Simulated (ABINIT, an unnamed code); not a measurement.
# AgBr (Fm-3m): Bethe-Salpeter spectra with ABINIT, part 3 of 3

How far does the k mesh set the exciton binding of AgBr (Fm-3m)?

ABINIT 10.8.3 and the unnamed code; PBE and many-body steps on it, plane waves. Known limits of the many-body steps: not at the basis limit; d shell near the gap, gap tends to lie low; no spin-orbit coupling; coarse k mesh; bindings not settled in the k mesh.

So far. Step 12 (Empty states on the mesh, 8×8×8 mesh, 27 bands): On this mesh the gap is 0.757 eV.

The database entry behind the starting cell differs from later determinations by our own check (about 0.6 % short of the room-temperature cell), so it need not match the best structure at ambient conditions.

## Step 14: Screening cutoff above the file's

Level of this step: Bethe-Salpeter equation on PBE with a scissors shift, plane waves, norm-conserving pseudopotentials (ABINIT).

Input file run.abi:

```
acell 3*1.0 Angstrom
rprim 
  -0.000000000000 2.870150000000 2.870150000000
  2.870150000000 0.000000000000 2.870150000000
  2.870150000000 2.870150000000 0.000000000000
ntypat 2
znucl 47 35
natom 2
typat 1 2
xred 
  0.000000000000 0.000000000000 0.000000000000
  0.500000000000 0.500000000000 0.500000000000
pp_dirpath "pseudos"
pseudos "Ag.upf, Br.upf"
ecut 37
ngkpt 4 4 4
nshiftk 1
shiftk 0 0 0
kptopt 1
chksymbreak 0
istwfk *1
occopt 1
irdwfk 1
optdriver 99
bs_calctype 1
mbpt_sciss 0.917 eV
bs_loband 11
nband 15
bs_exchange_term 1
bs_coulomb_term 11
bs_coupling 0
bs_algorithm 1
bs_freq_mesh 0 7 0.05 eV
zcut 0.15 eV
ecuteps 16.5
ecutwfn 18.5
inclvkb 2
irdscr 1
indata_prefix "in"
outdata_prefix "out"
tmpdata_prefix "tmp"
```

Started as:

```console
$ OMP_NUM_THREADS=1 mpirun -n 8 abinit run.abi > log
```

Numbers of over 12 decimals in the logs are rounded to 6 here.

What it wrote:

```text
.Version 10.8.3 of ABINIT. v10.8.2 released Aug 2026.

 Symmetries : space group Fm -3 m (#225); Bravais cF (face-center cubic)
[... echo of the input left out ...]
== DATASET  1 ==================================================================
-   mpi_nproc: 8, omp_nthreads: 1 (-1 if OMP is not activated)

--- !DatasetInfo
iteration_state: {dtset: 1, }
dimensions: {natom: 2, nkpt: 8, mband: 15, nsppol: 1, nspinor: 1, nspden: 1, mpw: 1243, }
cutoff_energies: {ecut:  18.5, pawecutdg:  -1.0, }
electrons: {nelect:   2.60000000E+01, charge:   0.00000000E+00, occopt:   1.00000000E+00, tsmear:   1.00000000E-02, }

 Exciton: Calculation of dielectric properties by solving the Bethe-Salpeter equation
 in frequency domain and reciprocal space on a transitions basis set.
 Based on a program developed by L. Reining, V. Olevano, F. Sottile,
 S. Albrecht, and G. Onida. Incorporated in ABINIT by M. Giantomassi.

.Using double precision arithmetic ; gwpc =  8

[... cell and pseudopotentials left out ...]
--------------------------------------------------------------------------------

 ==== K-mesh for the wavefunctions ====
 Number of points in the irreducible wedge :     8
[... list of points left out ...]
 Together with 48 symmetry operations and time-reversal symmetry
 yields    64 points in the full Brillouin Zone.

 ==== Q-mesh for the screening function ====
 Number of points in the irreducible wedge :     8
[... list of points left out ...]
 Together with 48 symmetry operations and time-reversal symmetry
 yields    64 points in the full Brillouin Zone.

 vcoul_init : cutoff-mode = AUXILIARY_FUNCTION
 q-points for optical limit:   1
     1)      0.000010    0.000020    0.000030
 setmesh: FFT mesh size selected  =    24x   24x   24
[...]
q = (  0.863224  0.863224  0.000000) [r.l.u.]
 Number of electrons calculated from density =   25.9700; Expected =   26.0000
 average of density, n =  0.081382
 r_s =    1.4315
 omega_plasma =   27.5183 [eV]

. Writing resonant excitonic Hamiltonian on file out_BSR; file size=   0.00 [Gb].
 Direct diagonalization of the resonant excitonic Hamiltonian, Matrix size= 384
. Using LAPACK sequential version.
 Excitonic eigenvalues in eV up to n=   32
   3.11899   3.11914   3.11924   4.06807   4.07810   4.07941   4.08769   4.09377
   4.15277   4.16208   4.16211   4.16657   4.16698   4.16732   4.19722   4.19725
   4.19833   4.19858   4.19868   4.25649   4.25675   4.27054   4.27296   4.27303
   4.27554   4.28265   4.28268   4.36591   4.39649   4.40586   4.45718   4.49132

 First excitonic eigenvalue=    3.12 [eV]
 Last  excitonic eigenvalue=   12.40 [eV]

 GW  direct gap       3.52  0.00 [eV]
 EXC direct gap       3.12  0.00 [eV]
 EXC binding energy   0.40  0.00 [eV]

 Excitonic eigenvalues up to the GW energy gap [eV]
  1 (  3.12  0.00)
  2 (  3.12  0.00)
  3 (  3.12  0.00)

 Macroscopic dielectric function:
 omega [eV] <KS_RPA_nlf>  <GW_RPA_nlf>  <BSE>
   0.0000   5.0934   0.0000   4.3334   0.0000   4.8095   0.0000
   0.0500   5.0941   0.0042   4.3337   0.0021   4.8100   0.0032
   0.1000   5.0962   0.0084   4.3348   0.0042   4.8116   0.0065
[...]
0.4000   5.1387   0.0347   4.3560   0.0172   4.8442   0.0265
   0.4500   5.1509   0.0393   4.3621   0.0194   4.8536   0.0300

 Writing KS-RPA macroscopic dielectric function without local fields to file: out_RPA_NLF_MDF
 Writing GW-RPA macroscopic dielectric function without local fields to file: out_GW_NLF_MDF
 Writing EXC Macroscopic dielectric function to file: out_EXC_MDF

== END DATASET(S) ==============================================================
================================================================================

 -outvars: echo values of variables after computation  --------
           etotal      0.0000000000E+00
            nband          15
             nkpt           8
          spgroup         225
 [... the other variables as echoed above ...]

 Calculation completed.
```

The run ended normally, though the input holds a fault or crude settings.

The fault put into this input: screening cutoff above the file's.

## Step 15: The runs together

| run | mesh | transitions | broadening (eV) | direct gap (eV) | lowest state (eV) | binding (eV) | mesh cell's term (eV) | tallest peak (eV) | height |
| --- | --- | --- | --- | --- | --- | --- | --- | --- | --- |
| excitons | 4×4×4 | 1024 | 0.15 | 3.521 | 3.116 | 0.405 | 0.414 | 4.10 | 18.6 |
| triplet (no exchange term) | 4×4×4 | 1024 | 0.15 | 3.521 | 3.098 | 0.423 | 0.414 | - | - |
| beyond Tamm-Dancoff | 4×4×4 | 1024 | 0.15 | 3.521 | 3.120 | 0.401 | 0.414 | 4.05 | 18.6 |
| model screening | 4×4×4 | 1024 | 0.15 | 3.521 | - | - | 0.461 | 4.10 | 17.1 |
| denser, shifted k mesh (6×6×6) | 6×6×6 | 3456 | 0.15 | 3.557 | - | - | 0.308 | 4.80 | 12.1 |
| denser, shifted k mesh (8×8×8) | 8×8×8 | 6144 | 0.15 | 3.539 | - | - | 0.231 | 4.70 | 12.3 |

## Step 16: What came out

```json
{"excitons": "lowest state 3.116 eV (not settled in the k mesh)", "triplet (no exchange term)": "lowest state 3.098 eV (not settled in the k mesh)", "beyond Tamm-Dancoff": "lowest state 3.120 eV (not settled in the k mesh)", "model screening": "tallest peak 4.1 eV", "denser, shifted k mesh (6×6×6)": "tallest peak 4.8 eV", "denser, shifted k mesh (8×8×8)": "tallest peak 4.7 eV"}
```

On the 4×4×4 mesh the lowest exciton lies at 3.116 eV, 0.405 eV below the direct gap; one cell of the mesh carries a screened Coulomb term of 0.41 eV, so this binding is not shown settled. The rigid shift leaves the direct gap −0.20 eV from the G0W0 value, so all exciton energies with it are off by about as much; bindings are little touched. Triplet (no exchange term), against «excitons (4×4×4)»: the lowest state moves by −0.018 eV (keys changed: bs_exchange_term and bs_freq_mesh). Triplets are dark. Beyond Tamm-Dancoff, against «excitons (4×4×4)»: the lowest state stays within 0.01 eV (keys changed: bs_coupling and bs_freq_mesh). Model screening, against «excitons (4×4×4)»: the tallest peak stays (keys changed: bs_coulomb_term, bs_algorithm, irdscr, mdf_epsinf, irdden, bs_haydock_niter and bs_haydock_tol). Denser, shifted k mesh (6×6×6), against «model screening (4×4×4)»: the tallest peak goes from 4.10 eV to 4.80 eV (keys changed: ngkpt, shiftk, kptopt and ecuteps). Denser, shifted k mesh (8×8×8), against «denser, shifted k mesh (6×6×6)»: the tallest peak goes from 4.80 eV to 4.70 eV (keys changed: ngkpt, bs_loband and the band window). For «beyond Tamm-Dancoff» the program prints the energy to 0.01 eV alone, so further digits and smaller shifts mean nothing. A rigid shift treats all transitions alike. In the G0W0 table the openings from the upper filled bands to the empty bands at the same k run from +0.74 to +1.43 eV (median +1.28), where the shift is +0.92 eV, so peaks stand off by such differences. Lines within a few meV of each other can be one level split by numerical noise, or distinct levels. Screening is static and electronic alone, and only transitions inside the band window count. The 4×4×4 mesh is coarse for this cell, which bears on the long-range parts of exchange and screening. A d shell, filled or nearly so, lies near the gap. One-shot GW converges very slowly in bands there, not always from below, and on a semilocal start the gap tends to come out low; starts rich in exact exchange can overshoot instead. The many-body steps are scalar-relativistic: spin-orbit coupling is not in them.

[Paths, hosts, dates, memory and timing lines, banners, echoed tables and standing remarks are left out of the program output.]

[Logs are printed without paths, hosts, clocks, repeated set-up lines and the standing remarks that a program may print on its own settings, such as how far it seeks lower states.]

[Runs of the session that timed out or met a known fault of the program may be left out.]

[Hosts, paths, dates, database ids (printed as entryN), source tags and the programs' standing remarks are cut or masked in the printed files.]

[G0W0 gaps are taken among the corrected bands and points alone; a level outside them can change the order at an edge.]

[Where the unnamed code stands beside ABINIT at settings called matched, ABINIT's density can come from a denser mesh and the files from another edition; pairs whose starting gaps differed by over 0.03 eV were left out, so agreement reads better than it is.]
